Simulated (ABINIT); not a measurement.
# NaCoO2 (R-3m): G0W0 on several meshes in ABINIT

Wanted: mesh dependence and cost of G0W0 for NaCoO2 (R-3m).

Calculated with ABINIT 10.8.3; PBEsol and many-body steps on it, plane waves.

**1. The starting structure**

It takes space group R-3m (No. 166, trigonal). Conventional cell: a = 2.881 Å, b = 2.881 Å, c = 15.440 Å, α = 90.00°, β = 90.00°, γ = 120.00°. Nearest to Na lie 6 O at 2.30 Å. Nearest to Co lie 6 O at 1.93 Å. O has 3 Co at 1.93 Å and 3 Na at 2.30 Å nearest. Farther neighbours and most contacts between anions are not listed.

The cell and positions are those that the Materials Project relaxed with its own functionals (PBE, PBE+U or r2SCAN), kept fixed.

**2. Empty states on the mesh, 4×4×4 mesh, 85 bands**

This step: ABINIT 10.8.3; DFT, PBEsol, plane waves, norm-conserving pseudopotentials.

The sums over transitions need many empty states on a uniform mesh; this step solves for them.

The input, run.abi:

```
acell 3*1.0 Angstrom
rprim 
  1.440684582185 0.831779631315 5.146655142004
  -1.440684582185 0.831779631315 5.146655142004
  0.000000000000 -1.663559262711 5.146655141991
ntypat 3
znucl 11 27 8
natom 4
typat 1 2 3 3
xred 
  0.000000000000 0.000000000000 0.000000000000
  0.500000000000 0.500000000000 0.500000000000
  0.230592940000 0.230592940000 0.230592940000
  0.769407060000 0.769407060000 0.769407060000
pp_dirpath "pseudos"
pseudos "Na.upf, Co.upf, O.upf"
ecut 42
ngkpt 4 4 4
nshiftk 1
shiftk 0 0 0
kptopt 1
chksymbreak 0
iscf -2
irdden 1
istwfk *1
nband 85
nbdbuf 6
tolwfr 1e-09
nstep 60
prtvol 0
indata_prefix "in"
outdata_prefix "out"
tmpdata_prefix "tmp"
```

Started as:

```console
$ OMP_NUM_THREADS=1 mpirun -n 4 abinit run.abi > log
```

Numbers of over 12 decimals in the logs are rounded to 6 here.

What it wrote:

```text
.Version 10.8.3 of ABINIT. v10.8.2 released Aug 2026.

 Symmetries : space group R-3 m (#166); Bravais hR (rhombohedral)
[... echo of the input left out ...]
== DATASET  1 ==================================================================
-   mpi_nproc: 4, omp_nthreads: 1 (-1 if OMP is not activated)

--- !DatasetInfo
iteration_state: {dtset: 1, }
dimensions: {natom: 4, nkpt: 13, mband: 85, nsppol: 1, nspinor: 1, nspden: 1, mpw: 3268, }
cutoff_energies: {ecut:  42.0, pawecutdg:  -1.0, }
[...]
2.51545    2.52455    2.52455    2.62256    2.62256    2.64373    2.68027    2.68228
   2.79848    2.79848    2.81578    2.82366    2.82366    2.98143    2.98308    2.98308
   3.01176    3.06419    3.06422    3.10109    3.10190
 prteigrs : prtvol=0 or 1, do not print more k-points.

== END DATASET(S) ==============================================================
================================================================================

 -outvars: echo values of variables after computation  --------
            nband          85
             nkpt          13
          spgroup         166
 [... the other variables as echoed above ...]

 Calculation completed.
```

Run time: 22 s. Hardware: 4 MPI ranks of AMD EPYC 9R45, shared host; peak memory 0.42 GiB; 89 s of CPU time.

Numbers from this step:

```yaml
gap: 0.7864 eV
k_of_the_valence_top: 0.5, 0.25, 0.25
k_of_the_conduction_bottom: 0.5, 0.25, 0.25
least_direct_gap: 0.7864 eV
k_points_computed: 13
lowest_point_of_the_top_converged_band_above_the_valence_top: 68.6756 eV
```

On this mesh the gap is 0.786 eV.

The density comes from a self-consistent run that is not shown.

**3. Screening, 4×4×4 mesh, 43 bands, screening to 114.3 eV**

The RPA dielectric matrix is built and inverted for each q.

This step: RPA screening on PBEsol, plane waves, norm-conserving pseudopotentials.

run.abi: that of step 2 with these lines changed.

```diff
@@ -22,10 +22,11 @@
 chksymbreak 0
-iscf -2
-irdden 1
 istwfk *1
-nband 85
-nbdbuf 6
-tolwfr 1e-09
-nstep 60
-prtvol 0
+occopt 1
+irdwfk 1
+optdriver 3
+nband 43
+ecuteps 4.2
+inclvkb 2
+awtr 1
+symchi 1
 indata_prefix "in"
```

What it wrote:

```text
.Version 10.8.3 of ABINIT. v10.8.2 released Aug 2026.

 Symmetries : space group R-3 m (#166); Bravais hR (rhombohedral)
[... echo of the input left out ...]
== DATASET  1 ==================================================================
-   mpi_nproc: 4, omp_nthreads: 1 (-1 if OMP is not activated)

--- !DatasetInfo
iteration_state: {dtset: 1, }
dimensions: {natom: 4, nkpt: 13, mband: 43, nsppol: 1, nspinor: 1, nspden: 1, mpw: 3268, }
cutoff_energies: {ecut:  42.0, pawecutdg:  -1.0, }
electrons: {nelect:   3.80000000E+01, charge:   0.00000000E+00, occopt:   1.00000000E+00, tsmear:   1.00000000E-02, }

 SCREENING: Calculation of the susceptibility and dielectric matrices

 Based on a program developped by R.W. Godby, V. Olevano, G. Onida, and L. Reining.
 Incorporated in ABINIT by V. Olevano, G.-M. Rignanese, and M. Torrent.
.Using double precision arithmetic ; gwpc =  8

[... cell and pseudopotentials left out ...]
--------------------------------------------------------------------------------

 ==== K-mesh for the wavefunctions ====
 Number of points in the irreducible wedge :    13
[... list of points left out ...]
 Together with 12 symmetry operations and time-reversal symmetry
 yields    64 points in the full Brillouin Zone.

 ==== Q-mesh for the screening function ====
 Number of points in the irreducible wedge :    13
[... list of points left out ...]
 Together with 12 symmetry operations and time-reversal symmetry
 yields    64 points in the full Brillouin Zone.

 setmesh: FFT mesh size selected  =    40x   40x   40
          total number of points  =        64000

 vcoul_init : cutoff-mode = AUXILIARY_FUNCTION
 q-points for optical limit:   1
     1)      0.000010    0.000020    0.000030

- screening: taking advantage of time-reversal symmetry
- Maximum band index for partially occupied states nbvw = 19
- Remaining bands to be divided among processors   nbcw = 24
- Number of bands treated by each node ~6

 Number of electrons calculated from density =   38.0000; Expected =   38.0000
 average of density, n =  0.152172
 r_s =    1.1620
 omega_plasma =   37.6290 [eV]

 calculating chi0 at frequencies [eV] :
  1    0.000000E+00    0.000000E+00
  2    0.000000E+00    3.762897E+01

--------------------------------------------------------------------------------
  q-point number  1        q = ( 0.000000, 0.000000, 0.000000) [r.l.u.]
--------------------------------------------------------------------------------
[... chi0 elements left out ...]
 For q-point:  0.000010 0.000020 0.000030
  dielectric constant =  10.2431
  dielectric constant without local fields =  11.1464

  Average fulfillment of the sum rule on Im[epsilon] for q-point    1 :     25.55  [%]
[... wings left out ...]
  q-point number  2        q = ( 0.250000, 0.000000, 0.000000) [r.l.u.]
--------------------------------------------------------------------------------
[... chi0 elements left out ...]
  Average fulfillment of the sum rule on Im[epsilon] for q-point    2 :     34.35  [%]

 [... 11 further q-points ...]
```

The job ended after 26 s (4 MPI ranks; peak memory 1.8 GiB; 1.7 min of CPU time).

This step gave:

```yaml
eps_infinity_with_local_fields_on_this_mesh_along_the_program_s_q_direction: 10.24
the_same_without_local_fields: 11.15
plasma_frequency: 37.63 eV
plane_waves_in_the_screening_matrix: 111
```

Local fields lower ε∞ by 8 %.

**4. 4×4×4**

The self-energy is evaluated for the states that the input lists, and the levels follow from it, in one-shot runs by the linearised quasiparticle equation.

This step: G0W0 on PBEsol, plane waves, norm-conserving pseudopotentials.

run.abi: that of step 3 with these lines changed.

```diff
@@ -25,8 +25,17 @@
 irdwfk 1
-optdriver 3
+optdriver 4
 nband 43
+gwcalctyp 0
+ecutsigx 42
+symsigma 1
+nkptgw 2
+kptgw 
+  0.5000000000 0.2500000000 0.2500000000
+  0.0000000000 0.0000000000 0.0000000000
+bdgw 
+  18 21
+  17 21
 ecuteps 4.2
-inclvkb 2
-awtr 1
-symchi 1
+irdscr 1
+ppmodel 1
 indata_prefix "in"
```

What it wrote:

```text
.Version 10.8.3 of ABINIT. v10.8.2 released Aug 2026.

 Symmetries : space group R-3 m (#166); Bravais hR (rhombohedral)
[... echo of the input left out ...]
== DATASET  1 ==================================================================
-   mpi_nproc: 4, omp_nthreads: 1 (-1 if OMP is not activated)

--- !DatasetInfo
iteration_state: {dtset: 1, }
dimensions: {natom: 4, nkpt: 13, mband: 43, nsppol: 1, nspinor: 1, nspden: 1, mpw: 3268, }
cutoff_energies: {ecut:  42.0, pawecutdg:  -1.0, }
electrons: {nelect:   3.80000000E+01, charge:   0.00000000E+00, occopt:   1.00000000E+00, tsmear:   1.00000000E-02, }

 SIGMA: Calculation of the GW corrections

 Based on a program developped by R.W. Godby, V. Olevano, G. Onida, and L. Reining.
 Incorporated in ABINIT by V. Olevano, G.-M. Rignanese, and M. Torrent.
.Using double precision arithmetic ; gwpc =  8

[... cell and pseudopotentials left out ...]
--------------------------------------------------------------------------------

 ==== K-mesh for the wavefunctions ====
 Number of points in the irreducible wedge :    13
[... list of points left out ...]
 Together with 12 symmetry operations and time-reversal symmetry
 yields    64 points in the full Brillouin Zone.

 ==== Q-mesh for screening function ====
 Number of points in the irreducible wedge :    13
[... list of points left out ...]
 Together with 12 symmetry operations and time-reversal symmetry
 yields    64 points in the full Brillouin Zone.

 vcoul_init : cutoff-mode = AUXILIARY_FUNCTION
 q-points for optical limit:   1
     1)      0.000010    0.000020    0.000030
 setmesh: FFT mesh size selected  =    60x   60x   60
          total number of points  =       216000

 Number of electrons calculated from density =   38.0000; Expected =   38.0000
 average of density, n =  0.152172
 r_s =    1.1620
 omega_plasma =   37.6290 [eV]

 === KS Band Gaps ===
  >>>> For spin  1
   Minimum direct gap =   0.7864 [eV], located at k-point      :   0.5000  0.2500  0.2500
   Fundamental gap    =   0.7864 [eV], Top of valence bands at :   0.5000  0.2500  0.2500
                                       Bottom of conduction at :   0.5000  0.2500  0.2500
 SIGMA fundamental parameters:
 PLASMON POLE MODEL  1
 number of plane-waves for SigmaX                 3179
 number of plane-waves for SigmaC and W            111
 number of plane-waves for wavefunctions          3179
 number of bands                                    43
 number of independent spin polarizations            1
 number of spinorial components                      1
 number of k-points in IBZ                          13
 number of q-points in IBZ                          13
 number of symmetry operations                      12
 number of k-points in BZ                           64
 number of q-points in BZ                           64
 number of frequencies for dSigma/dE                 9
 frequency step for dSigma/dE [eV]                0.25
 number of omega for Sigma on real axis              0
 max omega for Sigma on real axis  [eV]           0.00
 zcut for avoiding poles [eV]                     0.10

 EPSILON^-1 parameters (SCR file):
 dimension of the eps^-1 matrix on file            111
 dimension of the eps^-1 matrix used               111
 number of plane-waves for wavefunctions          3179
 number of bands                                    43
 number of q-points in IBZ                          13
 number of frequencies                               2
 number of real frequencies                          1
 number of imag frequencies                          1

 matrix elements of self-energy operator (all in [eV])

 Perturbative Calculation

--- !SelfEnergy_ee
iteration_state: {dtset: 1, }
kpoint     : [   0.500,    0.250,    0.250, ]
spin       : 1
KS_gap     :    0.786
QP_gap     :    1.722
Delta_QP_KS:    0.935
data: !SigmaeeData |
     Band     E0 <VxcDFT>   SigX SigC(E0)      Z dSigC/dE  Sig(E)    E-E0       E
       18   6.300 -28.470 -36.162   8.438   0.703  -0.422 -27.945   0.525   6.825
       19   6.741 -28.432 -35.734   8.082   0.709  -0.409 -27.878   0.554   7.295
       20   7.528 -26.524 -20.410  -4.074   0.730  -0.370 -25.035   1.489   9.017
       21   8.401 -27.248 -20.860  -4.177   0.722  -0.385 -25.652   1.596   9.997

--- !SelfEnergy_ee
iteration_state: {dtset: 1, }
kpoint     : [   0.000,    0.000,    0.000, ]
spin       : 1
KS_gap     :    2.045
QP_gap     :    3.108
Delta_QP_KS:    1.063
data: !SigmaeeData |
     Band     E0 <VxcDFT>   SigX SigC(E0)      Z dSigC/dE  Sig(E)    E-E0       E
       17   5.588 -28.629 -36.042   8.265   0.699  -0.432 -28.033   0.596   6.183
       18   5.588 -28.629 -36.042   8.265   0.699  -0.432 -28.033   0.596   6.183
       19   6.561 -27.831 -35.332   8.219   0.711  -0.406 -27.321   0.511   7.072
       20   8.605 -27.282 -21.540  -3.568   0.724  -0.381 -25.708   1.574  10.179
       21   8.605 -27.282 -21.540  -3.568   0.724  -0.381 -25.708   1.574  10.179

== END DATASET(S) ==============================================================
================================================================================

 -outvars: echo values of variables after computation  --------
           etotal      0.0000000000E+00
            nband          43
             nkpt          13
          spgroup         166
 [... the other variables as echoed above ...]

 Calculation completed.
```

Wall time 5.5 s (4 MPI ranks); peak memory 1.6 GiB.

This step gave:

* G0W0 gap on the points computed: 1.722 eV
* starting gap on the mesh: 0.7864 eV
* k of the valence top: 0.5, 0.25, 0.25
* k of the conduction bottom: 0.5, 0.25, 0.25
* Z at the valence top: 0.709
* Z at the conduction bottom: 0.73
* least direct G0W0 gap on the computed points: 1.722 eV

The gap on the mesh goes from 0.79 eV to 1.72 eV, a correction of +0.94 eV.

**5. Empty states on the mesh, 6×6×6 mesh, 47 bands**

This step: DFT, PBEsol, plane waves, norm-conserving pseudopotentials.

run.abi: that of step 4 with these lines changed.

```diff
@@ -17,3 +17,3 @@
 ecut 42
-ngkpt 4 4 4
+ngkpt 6 6 6
 nshiftk 1
@@ -22,20 +22,10 @@
 chksymbreak 0
+iscf -2
+irdden 1
 istwfk *1
-occopt 1
-irdwfk 1
-optdriver 4
-nband 43
-gwcalctyp 0
-ecutsigx 42
-symsigma 1
-nkptgw 2
-kptgw 
-  0.5000000000 0.2500000000 0.2500000000
-  0.0000000000 0.0000000000 0.0000000000
-bdgw 
-  18 21
-  17 21
-ecuteps 4.2
-irdscr 1
-ppmodel 1
+nband 47
+nbdbuf 4
+tolwfr 1e-09
+nstep 60
+prtvol 0
 indata_prefix "in"
```

What it wrote:

```text
.Version 10.8.3 of ABINIT. v10.8.2 released Aug 2026.

 Symmetries : space group R-3 m (#166); Bravais hR (rhombohedral)
[... echo of the input left out ...]
== DATASET  1 ==================================================================
-   mpi_nproc: 4, omp_nthreads: 1 (-1 if OMP is not activated)

--- !DatasetInfo
iteration_state: {dtset: 1, }
dimensions: {natom: 4, nkpt: 32, mband: 47, nsppol: 1, nspinor: 1, nspden: 1, mpw: 3268, }
cutoff_energies: {ecut:  42.0, pawecutdg:  -1.0, }
[...]
0.87919    0.87919    0.88425    0.92117    0.92117    0.95187    1.08106    1.08106
   1.09011    1.10583    1.23598    1.23684    1.23684    1.24099    1.24099    1.31414
   1.31414    1.53315    1.62024    1.62024    1.66802    1.67384    1.67384
 prteigrs : prtvol=0 or 1, do not print more k-points.

== END DATASET(S) ==============================================================
================================================================================

 -outvars: echo values of variables after computation  --------
            nband          47
             nkpt          32
          spgroup         166
 [... the other variables as echoed above ...]

 Calculation completed.
```

Wall time 21 s (4 MPI ranks); peak memory 0.43 GiB; 84 s of CPU time.

This step gave:

- gap: 0.8800 eV
- k of the valence top: 0.5, 0.3333, 0.3333
- k of the conduction bottom: 0.5, 0.1667, 0.1667
- least direct gap: 1.041 eV
- k points computed: 32
- lowest point of the top converged band, above the valence top: 34.32 eV

On this mesh the gap is 0.880 eV.

**6. Screening, 6×6×6 mesh, 43 bands, screening to 114.3 eV**

This step: RPA screening on PBEsol, plane waves, norm-conserving pseudopotentials.

run.abi: that of step 5 with these lines changed.

```diff
@@ -22,10 +22,11 @@
 chksymbreak 0
-iscf -2
-irdden 1
 istwfk *1
-nband 47
-nbdbuf 4
-tolwfr 1e-09
-nstep 60
-prtvol 0
+occopt 1
+irdwfk 1
+optdriver 3
+nband 43
+ecuteps 4.2
+inclvkb 2
+awtr 1
+symchi 1
 indata_prefix "in"
```

What it wrote:

```text
.Version 10.8.3 of ABINIT. v10.8.2 released Aug 2026.

 Symmetries : space group R-3 m (#166); Bravais hR (rhombohedral)
[... echo of the input left out ...]
== DATASET  1 ==================================================================
-   mpi_nproc: 4, omp_nthreads: 1 (-1 if OMP is not activated)

--- !DatasetInfo
iteration_state: {dtset: 1, }
dimensions: {natom: 4, nkpt: 32, mband: 43, nsppol: 1, nspinor: 1, nspden: 1, mpw: 3268, }
cutoff_energies: {ecut:  42.0, pawecutdg:  -1.0, }
electrons: {nelect:   3.80000000E+01, charge:   0.00000000E+00, occopt:   1.00000000E+00, tsmear:   1.00000000E-02, }

 SCREENING: Calculation of the susceptibility and dielectric matrices

 Based on a program developped by R.W. Godby, V. Olevano, G. Onida, and L. Reining.
 Incorporated in ABINIT by V. Olevano, G.-M. Rignanese, and M. Torrent.
.Using double precision arithmetic ; gwpc =  8

[... cell and pseudopotentials left out ...]
--------------------------------------------------------------------------------

 ==== K-mesh for the wavefunctions ====
 Number of points in the irreducible wedge :    32
[... list of points left out ...]
 Together with 12 symmetry operations and time-reversal symmetry
 yields   216 points in the full Brillouin Zone.

 ==== Q-mesh for the screening function ====
 Number of points in the irreducible wedge :    32
[... list of points left out ...]
 Together with 12 symmetry operations and time-reversal symmetry
 yields   216 points in the full Brillouin Zone.

 setmesh: FFT mesh size selected  =    40x   40x   40
          total number of points  =        64000

 vcoul_init : cutoff-mode = AUXILIARY_FUNCTION
 q-points for optical limit:   1
     1)      0.000010    0.000020    0.000030

- screening: taking advantage of time-reversal symmetry
- Maximum band index for partially occupied states nbvw = 19
- Remaining bands to be divided among processors   nbcw = 24
- Number of bands treated by each node ~6

 Number of electrons calculated from density =   38.0000; Expected =   38.0000
 average of density, n =  0.152172
 r_s =    1.1620
 omega_plasma =   37.6290 [eV]

 calculating chi0 at frequencies [eV] :
  1    0.000000E+00    0.000000E+00
  2    0.000000E+00    3.762897E+01

--------------------------------------------------------------------------------
  q-point number  1        q = ( 0.000000, 0.000000, 0.000000) [r.l.u.]
--------------------------------------------------------------------------------
[... chi0 elements left out ...]
 For q-point:  0.000010 0.000020 0.000030
  dielectric constant =   9.2144
  dielectric constant without local fields =  10.0814

  Average fulfillment of the sum rule on Im[epsilon] for q-point    1 :     25.55  [%]
[... wings left out ...]
  q-point number  2        q = ( 0.166667, 0.000000, 0.000000) [r.l.u.]
--------------------------------------------------------------------------------
[... chi0 elements left out ...]
  Average fulfillment of the sum rule on Im[epsilon] for q-point    2 :     38.75  [%]

 [... 30 further q-points ...]
```

The job ended after 3.8 min (4 MPI ranks; peak memory 3.8 GiB; 15 min of CPU time).

Numbers from this step:

- ε∞ with local fields, on this mesh, along the program's q direction: 9.214
- the same without local fields: 10.08
- plasma frequency: 37.63 eV
- plane waves in the screening matrix: 111

(Part 1 of 2 ends here.)

[Paths, hosts, dates, memory and timing lines, banners, echoed tables and standing remarks are left out of the program output.]

[Logs are printed without paths, hosts, clocks, repeated set-up lines and the standing remarks that a program may print on its own settings, such as how far it seeks lower states.]

[Runs of the session that timed out or met a known fault of the program may be left out.]

[Hosts, paths, dates, database ids (printed as entryN), source tags and the programs' standing remarks are cut or masked in the printed files.]

[G0W0 gaps are taken among the corrected bands and points alone; a level outside them can change the order at an edge.]

[Where the unnamed code stands beside ABINIT at settings called matched, ABINIT's density can come from a denser mesh and the files from another edition; pairs whose starting gaps differed by over 0.03 eV were left out, so agreement reads better than it is.]
